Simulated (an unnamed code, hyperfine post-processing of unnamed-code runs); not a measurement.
# LiMnP2O7: isotropic lines and sites in a paramagnetic 7Li spectrum

Calculated values: DFT, PBEsol+U, plane-wave PAW, default files (PAW set soft_2), collinear spin, scalar-relativistic (unnamed code), contact and point-dipole shifts scaled to 320 K with Θ = 0 K (a pure Curie law); spin-only moments, above the ordering temperature.

```cif
data_structure
_symmetry_space_group_name_H-M 'P 1'
_symmetry_Int_Tables_number 1
_cell_length_a 4.9768
_cell_length_b 6.7637
_cell_length_c 8.1794
_cell_angle_alpha 92.578
_cell_angle_beta 93.629
_cell_angle_gamma 104.318
_cell_volume 265.72
loop_
_atom_site_label
_atom_site_type_symbol
_atom_site_fract_x
_atom_site_fract_y
_atom_site_fract_z
_atom_site_occupancy
Mn1 Mn 0.01032 0.00994 0.99962 1
Mn2 Mn 0.50736 0.50017 0.49942 1
P3 P 0.46189 0.83995 0.22722 1
P4 P 0.87012 0.24836 0.30341 1
P5 P 0.14780 0.75977 0.69355 1
P6 P 0.54772 0.16171 0.76758 1
O7 O 0.59368 0.78109 0.07695 1
O8 O 0.94190 0.23672 0.12313 1
O9 O 0.20948 0.93228 0.19369 1
O10 O 0.68116 0.39267 0.32060 1
O11 O 0.37610 0.67633 0.35025 1
O12 O 0.69392 0.01568 0.33719 1
O13 O 0.11410 0.27052 0.42903 1
O14 O 0.91393 0.72582 0.56050 1
O15 O 0.33276 0.98317 0.64949 1
O16 O 0.64311 0.33363 0.65257 1
O17 O 0.33722 0.61016 0.68919 1
O18 O 0.79139 0.07085 0.81577 1
O19 O 0.07052 0.77737 0.87180 1
O20 O 0.38978 0.22309 0.90646 1
Li21 Li 0.06838 0.96653 0.43446 1
Li22 Li 0.44629 0.53489 0.92327 1
```

7Li MAS at 2.35 T (38.9 MHz), 30 kHz, 320 K; contact and dipolar shift alone, no orbital or quadrupolar part; lines under 1.5 % of the strongest are left out. Lines of the NMR spectrum (strongest = 100):

```csv
position (ppm),intensity
-643.7,3.3
-641.1,3.8
127.7,100
130.4,99
899.2,3.9
901.8,4.0
```

**Question.** Which lines are isotropic ones rather than spinning sidebands, and which Li atoms give them?

Sidebands are spaced by 771 ppm (the spinning rate over the resonance of 38.9 MHz). An isotropic line need not be the tallest: it is the area-weighted centre of its own family of sidebands, and the one that stays put when the rate is changed. Isotropic shifts: 130 ppm for atom 21 (3 Mn through links of 120 to 125° (3)), reduced anisotropy -525 ppm; 128 ppm for atom 22 (3 Mn through links of 115 to 122° (3)), reduced anisotropy -543 ppm. The families' total areas stand as 1:1; where areas are equal the match rests on the calculation.

Run time: 54 s on 4 threads of Intel Xeon Platinum 8375C at 2.90GHz (Ice Lake), shared host (unnamed code, SCF and fields at the nuclei, PBEsol+U, spin-polarised, LiMnP2O7, 22 atoms, k-mesh 5×4×3, cutoff 420 eV).

[Logs are printed without paths, hosts, clocks, repeated set-up lines and the standing remarks that a program may print on its own settings, such as how far it seeks lower states.]

[Hosts, paths, dates, database ids (printed as entryN), source tags and the programs' standing remarks are cut or masked in the printed files.]
